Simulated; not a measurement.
# V_Ga-H1 (0) in a 64-atom cell of GaP (F-43m), part 2 of 2

Aim: the structure, spin and electronic states of V_Ga-H1 in GaP (F-43m) with charge 0. The model is a cell of 64 host atoms with 1 Ga taken out and 1 H put in.

Plane-wave PAW DFT, PBE; relaxation and single points of a defect supercell.

So far. Step 2 (Relaxing the atoms, PBE): Neighbours of the added atoms: H64: P8 1.42, P53 2.92, P31 2.92 Å.

## (3) Single point on the relaxed structure

Level of this step: plane-wave PAW DFT, PBE; single point of a neutral defect supercell on the structure relaxed with PBE.

The relaxed structure is kept and the sampling changed to a 2×2×2 shifted mesh. This run also reports how far each state near the gap is spread, and the spin density at the nuclei.

The sampling is now a 2×2×2 shifted mesh.

q0_M2.point/input.yaml reads:

```yaml
crystal:
  checkpoint: "../q0_M2.relax_smeared.run"
  host: checkpoint
basis:
  ecutwfc: 420
  xc_grid: 2
hamiltonian:
  xc: pbe
kpoints:
  mp_grid: { grid: [2, 2, 2], shift: [0.5, 0.5, 0.5] }
magnetization:
  spin_polarized: true
  initial_magnetization: 2
  spin_locking: { lock_magnetization: hard }
scf:
  occupations: { method: fermi_dirac, width: 0.01 }
  max_iter: 80
output:
  forces: true
  eigenvalues: true
  charged_corrections:
    epsilon: 10.63
    static_epsilon: 12.86
    defect_position: [0.5, 0.5, 0.5]
  eigenstates: { localisation: true }
  populations: true
  efg: {}
  band_densities: [{ bands: [v1, v1] }, { bands: [c1, c1] }]
  write_density: true
  write_potential: true
  volumetric_format: npy
checkpoint:
  read: "../q0_M2.relax_smeared.run"
  write: "../q0_M2.point.run"
  compress: false
  write_wavefunctions: false
  write_every: 100000
```

Run with:

```
> dft run input.yaml --threads 4 --pin off --max-ram 7536MiB --backend cpu --events-out ev --progress --plain --runs-dir out
```

Numbers of over 12 decimals in the logs are rounded to 6 here.

Log:

```text
[...]
crystal.checkpoint: the structure is that of <dir>, a `relax` run, at its step 6: its result, under pbe at a charge of 0 e; 64 atoms read, 0 with a starting moment; crystal.structure_sha256 for this input is
[...]
Crystal: 64 atoms, lattice volume = 1335.349 Å³
Basis set: ecut = 420 eV, 26001 PW (Γ), exchange–correlation on 150×150×150 points (8 copies of the dense FFT grid, shifted against one another)
Bands: 347, of which v1, the nominal top of the filled ones, is band 282 counted from 1 (281 counted from 0)
Symmetry: 1 space group operations
[...]
k-points: 4 of 8 (time reversal used)
[...]
Starting moments: Σ|m| = 2 μB on 64 of 64 sites; this step starts from the density that it was given
[...]
SCF iter  10: F=-141495.262315 eV  HF=-141495.262315 eV  |F-HF|=2.15e-9  |Δ(HF+E_count)|=   1.07e-8  Δρ=1.76e-7 (↑1.61e-7 ↓1.76e-7)  dr2=1.61e-9  dr2_m=6.13e-11  M=2.000 μB ∫|m|=2.087 μB  ethr=2.11e-12  ⟨swp⟩=7.6  Hψ=14656  notcnv=0
SCF 1 converged in 10 iterations: F = -141495.262315 eV  dr2 = 1.61e-9
[...]
SCF converged after 10 iterations
Stability checked in part: among states of this total moment the steps that led to this state did not find it unstable. No probe was made; neither looks for a lower state of another moment (fixed_total_moment; see scf.lower_state_search)
Magnetization: 2.0000 μB (283.0000 up, 281.0000 down)
Absolute magnetization: 2.0889 μB (∫|ρ↑−ρ↓|, with the PAW one-centre terms)
[...]
Per-site moments (μB) at R_I (Å): [(0.000927153, 0.981441), (0.0012928, 0.981630), (0.00129372, 0.981600), [... 61 left out ...]
Free energy (F): -141495.262315 eV
[...]
Internal energy: -141495.262220 eV  (E = F + TS)
E sigma→0 (E₀):  -141495.262267 eV
Entropy (-TS):   -0.000095 eV (-0.001 meV/atom)
Fermi energy:    6.413766 (↑ 7.352104, ↓ 6.309668) eV
[...]
--- Forces (eV/Å), atoms counted from 1 ---
  atom   1  Ga     0.03020261     0.03017031    -0.02994761
  atom   2  Ga     0.03997103     0.03619526    -0.03670623
  [... 5 atoms left out ...]
  atom   8  P     -0.07414783    -0.07305054     0.07290544
  [... 18 atoms left out ...]
  atom  27  Ga    -0.00783887     0.04727572    -0.01250112
  atom  28  Ga    -0.00763877     0.01228768    -0.04669956
  [... 2 atoms left out ...]
  atom  31  P      0.09203898    -0.08231388     0.08312009
  [... 12 atoms left out ...]
  atom  44  Ga     0.04668929     0.01257487     0.00788187
  [... 1 atom left out ...]
  atom  46  P     -0.08170919    -0.08304772    -0.09411478
  [... 3 atoms left out ...]
  atom  50  Ga     0.01195603    -0.00815215    -0.04664955
  atom  51  Ga     0.04617487    -0.00756437    -0.01283712
  [... 1 atom left out ...]
  atom  53  P     -0.08172064     0.09210084     0.08282884
  [... 10 atoms left out ...]
  atom  64  H      0.11565505     0.11568086    -0.11530035
  max |Σ_I F_I| component: 8.83e-6 eV/Å
--- PAW observables at the nuclei: V_zz in 10²¹ V/m², potentials from the cell's mean, atoms counted from 1 ---
  [... 14 lines on atoms farther from the defect left out ...]
  atom   8  P  V_zz =    +1.172853   η = 0.0008   by run symmetry: allowed
            electrostatic potential = -1493.778584 V   contact ρ = 16018.612240 e/Å³   contact ρ_s (e/Å³): all electrons +0.001241, valence -0.003740
  [... 36 lines on atoms farther from the defect left out ...]
  atom  27  Ga V_zz =    -2.001346   η = 0.3548   by run symmetry: allowed
[...]
atom  28  Ga V_zz =    -2.000965   η = 0.3529   by run symmetry: allowed
[...]
atom  31  P  V_zz =    +1.000054   η = 0.6814   by run symmetry: allowed
[...]
atom  44  Ga V_zz =    -1.995834   η = 0.3559   by run symmetry: allowed
[...]
atom  46  P  V_zz =    +1.009355   η = 0.6655   by run symmetry: allowed
[...]
atom  50  Ga V_zz =    -2.003002   η = 0.3542   by run symmetry: allowed
[...]
atom  51  Ga V_zz =    -1.996414   η = 0.3553   by run symmetry: allowed
[...]
atom  53  P  V_zz =    +1.001922   η = 0.6793   by run symmetry: allowed
[...]
atom  64  H  V_zz =    +1.633668   η = 0.0000   by run symmetry: allowed
[...]
--- Band table (eV; the first three rows and the last of 8) ---
[...]
[... further k-points left out ...]
--- Löwdin populations: 64 sites ---
  site symbol       q [e]    m [muB]
     0     Ga     12.9451    -0.0005
     1     Ga     12.9451     0.0010
  [... 5 atoms left out ...]
     7      P      4.9002     0.0130
  [... 18 atoms left out ...]
    26     Ga     12.9520     0.0028
    27     Ga     12.9520     0.0028
  [... 2 atoms left out ...]
    30      P      5.0434     0.3784
  [... 12 atoms left out ...]
    43     Ga     12.9520     0.0027
  [... 1 atom left out ...]
    45      P      5.0431     0.3796
  [... 3 atoms left out ...]
    49     Ga     12.9520     0.0028
    50     Ga     12.9520     0.0028
  [... 1 atom left out ...]
    52      P      5.0434     0.3786
  [... 10 atoms left out ...]
    63      H      0.9464     0.0011
  spilling = 0.002910 (of n_electrons = 564.000000)
--- Band densities, each state counted as filled ---
  window                                       electrons  max residual (eV)  cut levels
  bands: [v1, v1]                    1.000000 + 1.000000             1.1e-4           2
  bands: [c1, c1]                    1.000000 + 1.000000             1.7e-4           2
```

Elapsed: 7.6 min, on 4 threads of Arm Neoverse V1, shared host; peak memory 5.6 GiB.

Under PBE at a 2×2×2 shifted mesh the largest force component on this structure is 0.12 eV/Å, so it isn't at rest in these settings.

From eigenstates.tsv, first k-point; energies on the run's zero. The participation number counts the atoms that a state is spread over, of 64; bands count from 0.

| spin | band | energy (eV) | occupation | participation | largest share on | share |
| --- | --- | --- | --- | --- | --- | --- |
| down | 275 | 5.583 | 1.00 | 18.0 | P31 | 0.12 |
| down | 276 | 5.731 | 1.00 | 37.4 | P39 | 0.07 |
| down | 277 | 5.731 | 1.00 | 37.4 | P22 | 0.07 |
| down | 278 | 5.875 | 1.00 | 45.9 | P16 | 0.04 |
| down | 279 | 6.157 | 1.00 | 43.4 | P62 | 0.05 |
| down | 280 | 6.157 | 1.00 | 43.4 | P60 | 0.05 |
| down | 281 | 6.750 | 0.00 | 8.8 | P31 | 0.24 |
| down | 282 | 6.750 | 0.00 | 8.8 | P46 | 0.29 |
| down | 283 | 8.268 | 0.00 | 60.9 | Ga1 | 0.02 |
| down | 284 | 8.496 | 0.00 | 57.6 | P8 | 0.03 |
| down | 285 | 8.516 | 0.00 | 61.1 | Ga3 | 0.02 |
| up | 277 | 5.679 | 1.00 | 37.6 | P13 | 0.07 |
| up | 278 | 5.846 | 1.00 | 45.8 | P16 | 0.04 |
| up | 279 | 6.056 | 1.00 | 31.7 | P46 | 0.11 |
| up | 280 | 6.056 | 1.00 | 31.7 | P53 | 0.09 |
| up | 281 | 6.446 | 1.00 | 19.0 | P46 | 0.17 |
| up | 282 | 6.446 | 1.00 | 18.9 | P31 | 0.16 |
| up | 283 | 8.251 | 0.00 | 61.3 | Ga1 | 0.02 |
| up | 284 | 8.482 | 0.00 | 58.1 | P8 | 0.03 |
| up | 285 | 8.500 | 0.00 | 61.5 | Ga3 | 0.02 |
| up | 286 | 8.500 | 0.00 | 61.5 | Ga2 | 0.02 |
| up | 287 | 8.803 | 0.00 | 58.6 | Ga1 | 0.03 |

Under PBE at the first k-point of a 2×2×2 shifted mesh, the highest filled state is spin up, spread over 19 of 64 atoms, and the lowest empty one, 0.30 eV above it, is spin down, spread over 9 of 64 atoms.

Löwdin populations of the atoms near the centre, and their excess over far atoms of the same element, which can also hold differences between inequivalent host sites (the log counts sites from 0):

| atom | distance from the centre (Å) | electrons | excess |
| --- | --- | --- | --- |
| H64 | 1.15 | 0.946 | - |
| P53 | 2.32 | 5.043 | 0.044 |
| P31 | 2.32 | 5.043 | 0.044 |
| P46 | 2.33 | 5.043 | 0.044 |
| P8 | 2.56 | 4.900 | -0.099 |
| Ga50 | 3.84 | 12.952 | 0.007 |
| Ga28 | 3.84 | 12.952 | 0.007 |
| Ga51 | 3.85 | 12.952 | 0.007 |

The largest moments in the atoms' spheres: P46 0.18, P53 0.18, P31 0.18, P45 0.03, P47 0.03, P55 0.03 μB.

Isotropic hyperfine couplings from the contact spin densities (Fermi contact term with core polarisation, no dipolar part), the largest:

| atom | isotope | distance from the centre (Å) | contact spin density (e/Å³) | A (MHz) |
| --- | --- | --- | --- | --- |
| P53 | 31P | 2.32 | 0.993 | 133.2 |
| P31 | 31P | 2.32 | 0.993 | 133.2 |
| P46 | 31P | 2.33 | 0.992 | 133.1 |
| Ga58 | 69Ga | 3.86 | -0.223 | -17.8 |
| Ga57 | 69Ga | 3.86 | -0.223 | -17.7 |
| Ga59 | 69Ga | 3.86 | -0.222 | -17.7 |
| P47 | 31P | 6.01 | 0.0854 | 11.5 |
| P45 | 31P | 6.01 | 0.0854 | 11.5 |
| P54 | 31P | 5.99 | 0.0853 | 11.5 |
| P30 | 31P | 5.99 | 0.0853 | 11.4 |

Spin density in the ac plane at fractional y = 0.500, through the centre, with atoms of Ga within 0.45 Å of it.

Ten even steps from '_' (-0.12 × 1e-2 e/Å³) to '@' (1.80 × 1e-2 e/Å³), each cell a mean:
```
......________________________..________________________......
......____________________________________________________....
______........____________________________________......______
____....::::....______________________....______........______
______........____________________________________......______
________..____--==....______________________..==::____________
______________..::..________________________..::..____________
________________..______::::......::--::______________________
__________..________..==****==::::++####--..________..________
__________________..--##@@%%++::::**@@@@++::__________________
__________________..--**##**--....--++++==..__________________
..________________..::----::..____..::::::..________________..
..__________________........____..::----::..__________________
______________________________..--**%%##==..__________________
____________________________..::==##@@%%==..__________________
______________________________..--==++--..____________________
______________________________........______....______________
______________....________________________..::==::____________
__________..__....__________________________..::..__....______
__________....__________________________..______....::....____
________________________________________________..::::....____
________________________________________________........______
__________________________________________________________....
::..__________________________....______________________......
```
Columns run along a (11.0 Å), rows up along c (11.0 Å). Atoms in or near the plane, at fractional coordinates: Ga at (0.00, 0.00), Ga at (0.25, 0.25), Ga at (0.00, 0.50), Ga at (0.25, 0.75), Ga at (0.50, 0.00), Ga at (0.75, 0.25), Ga at (0.75, 0.75).

Valence density in the ac plane at fractional y = 0.500, through the centre, with atoms of Ga within 0.45 Å of it. It is the smooth field of the valence electrons, not physical close to the nuclei.

Ten steps, logarithmic in the rise over the least value, from '_' (0 e/Å³) to '@' (35 e/Å³), each cell a mean:
```
%%++::..__________________::++%%##--..__________________..--##
::::..____________________....::::....__________________....::
______________________________________________________________
____________..........____________________..........__________
__________..::====::..__________________....--==--....________
__________..==%%@@**::__________________..--##@@##::..________
__________..--##%%++..__________________..::**%%**::..________
__________....::::::..__________________....::::::....________
______________________________________________________________
......____________________________________________________....
++--..__________________________________________________..::==
@@**::..________________________________________________..==%%
%%++::..________________________________________________..--**
::....__________________________________________________....::
______________________________________________________________
____________........______________________..........__________
__________..::====::..__________________..::==++==....________
__________..++@@@@++..__________________..--%%@@##--..________
__________..==%%%%==..__________________..::**##++::..________
__________....::::....____________________..::::....__________
______________________________________________________________
......____________________..........______________________....
++--..____________________..--++==::..__________________..::==
@@**::..__________________::**@@%%==..__________________..==%%
```
Columns run along a (11.0 Å), rows up along c (11.0 Å). Atoms in or near the plane, at fractional coordinates: Ga at (0.00, 0.00), Ga at (0.25, 0.25), Ga at (0.00, 0.50), Ga at (0.25, 0.75), Ga at (0.50, 0.00), Ga at (0.75, 0.25), Ga at (0.75, 0.75).

Electrostatic potential energy in the ac plane at fractional y = 0.500, through the centre, with atoms of Ga within 0.45 Å of it. With pseudopotentials it is smooth inside the atoms' cores, unlike the true potential.

Ten even steps from '_' (-16 eV) to '@' (11 eV), each cell a mean:
```
____--##@@@@@@@@@@@@@@@@##--______..++%%@@@@@@@@@@@@@@%%++..__
::--**%%@@@@@@@@@@@@@@@@%%##==::::++##%%@@@@@@@@@@@@@@%%##++::
##%%%%%%@@@@@@@@@@@@@@@@%%%%%%##%%%%%%@@@@@@@@@@@@@@@@@@%%%%%%
@@@@@@@@%%%%##****##%%%%@@@@@@@@@@@@@@@@%%##******%%%%@@@@@@@@
@@@@@@@@%%**::____..++%%@@@@@@@@@@@@@@@@##==..__..==##@@@@@@@@
@@@@@@@@%%==________::##@@@@@@@@@@@@@@%%**..______..**%%@@@@@@
@@@@@@@@%%++________--##@@@@@@@@@@@@@@%%**..______..##%%@@@@@@
@@@@@@@@%%##==::::--##%%@@@@@@@@@@@@@@@@%%++::::--**%%@@@@@@@@
@@@@@@@@%%%%%%####%%%%@@@@@@@@@@@@@@@@@@%%%%%%##%%%%%%@@@@@@@@
++**%%%%@@@@@@@@@@@@@@@@@@@@@@@@@@@@@@@@@@@@@@@@@@@@@@%%%%##**
__..++%%@@@@@@@@@@@@@@@@@@@@@@@@@@@@@@@@@@@@@@@@@@@@@@%%##--__
____::##@@@@@@@@@@@@@@@@@@@@@@@@@@@@@@@@@@@@@@@@@@@@@@%%++____
____--##@@@@@@@@@@@@@@@@@@@@@@@@@@@@@@@@@@@@@@@@@@@@@@%%**..__
::--**%%@@@@@@@@@@@@@@@@@@%%%%@@@@@@@@@@@@@@@@@@@@@@@@%%##++--
##%%%%%%@@@@@@@@@@@@@@@@@@@@@@@@@@@@@@@@@@@@@@@@@@@@@@@@%%%%%%
@@@@@@@@%%%%##****##%%@@@@@@@@@@@@@@@@@@%%##**++**##%%@@@@@@@@
@@@@@@@@%%**::____::**%%@@@@@@@@@@@@@@@@##--______--##@@@@@@@@
@@@@@@@@%%--________==%%@@@@@@@@@@@@@@%%**..______..**%%@@@@@@
@@@@@@@@%%==________==%%@@@@@@@@@@@@@@%%##::______::##%%@@@@@@
@@@@@@@@%%##--::::==##%%@@@@@@@@@@@@@@@@%%**--::--**%%@@@@@@@@
@@@@@@@@%%%%%%####%%%%%%@@@@@@@@@@@@@@@@%%%%%%%%%%%%%%@@@@@@@@
++**%%%%@@@@@@@@@@@@@@@@%%%%##++**##%%%%@@@@@@@@@@@@@@@@%%##**
__..++%%@@@@@@@@@@@@@@@@%%++..____::**%%@@@@@@@@@@@@@@%%##--__
____::##@@@@@@@@@@@@@@@@##::________==%%@@@@@@@@@@@@@@%%++____
```
Columns run along a (11.0 Å; values clipped at the 3rd and 97th percentile), rows up along c (11.0 Å). Atoms in or near the plane, at fractional coordinates: Ga at (0.00, 0.00), Ga at (0.25, 0.25), Ga at (0.00, 0.50), Ga at (0.25, 0.75), Ga at (0.50, 0.00), Ga at (0.75, 0.25), Ga at (0.75, 0.75).

From the caveats of place-levels on the PBE run of this state at a 2×2×2 shifted mesh, each cut to its opening words:

- charge 0 (2 μB): its moments are held at its close (magnetization.spin_locking), by a field of 0.033 eV a Bohr magneton, and its energy and levels are of the state that this [...]

## (4) Results

* charge: 0
* total moment: 2.00 μB, locked in the input
* energy over the lowest state of this charge, uncorrected: 0.12 eV
* energy gained in the first finished relaxation of this state as set up: 1.05 eV, from the start as set up
* largest displacement from the places given at the start: 0.21 Å
* atoms nearest to the centre: H 1.15, P 2.32, P 2.32, P 2.33, P 2.56, Ga 3.84, Ga 3.84, Ga 3.85, Ga 3.85, Ga 3.85, Ga 3.86, Ga 3.86, Ga 3.86, Ga 3.86 Å
* highest filled state at the first k-point: spin up, spread over 19 of 64 atoms
* lowest empty state at the first k-point: 0.30 eV above it, spin down, spread over 9 of 64 atoms

**Reading.** At charge 0 the cell relaxes by 1.05 eV from its start (a figure that depends in part on that start) in its first finished relaxation; after the last one (PBE) atoms stand up to 0.21 Å from the places given at the start; at the first k-point the highest filled state is spread over 19 of 64 atoms and the lowest empty one lies 0.30 eV above it. place-levels (PBE) holds charge 0 at 0 μB (lowest) and 2 μB (0.12 eV over the lowest), and puts (0/−2) at 0.37 eV above the valence top, with a gap of 1.58 eV. Another run of this charge, with another spin or start, lies 0.12 eV lower under PBE at a 2×2×2 shifted mesh, a margin that sampling or further relaxation can turn. The energy fell by 1.053 eV from the randomly displaced start; against the sites as typed, H64 ends farthest off, by 0.21 Å, once the mean shift is taken out. Under PBE the spin or a carrier reads as spread out; as far as it is, those hyperfine couplings shrink as the cell grows and aren't those of a centre alone. Limits: PBE makes the gap too small and tends to spread out bound carriers; force components of up to 0.12 eV/Å remain in a run at the final settings.

[Logs are printed without paths, hosts, clocks, repeated set-up lines and the standing remarks that a program may print on its own settings, such as how far it seeks lower states.]

[Hosts, paths, dates, database ids (printed as entryN), source tags and the programs' standing remarks are cut or masked in the printed files.]

[A defect's name tells the site on which it was built; relaxed atoms can leave that site.]

[For some hosts the program warned that the k-mesh of the response run may be too coarse for force constants and the static dielectric constant; such warnings are not shown here.]
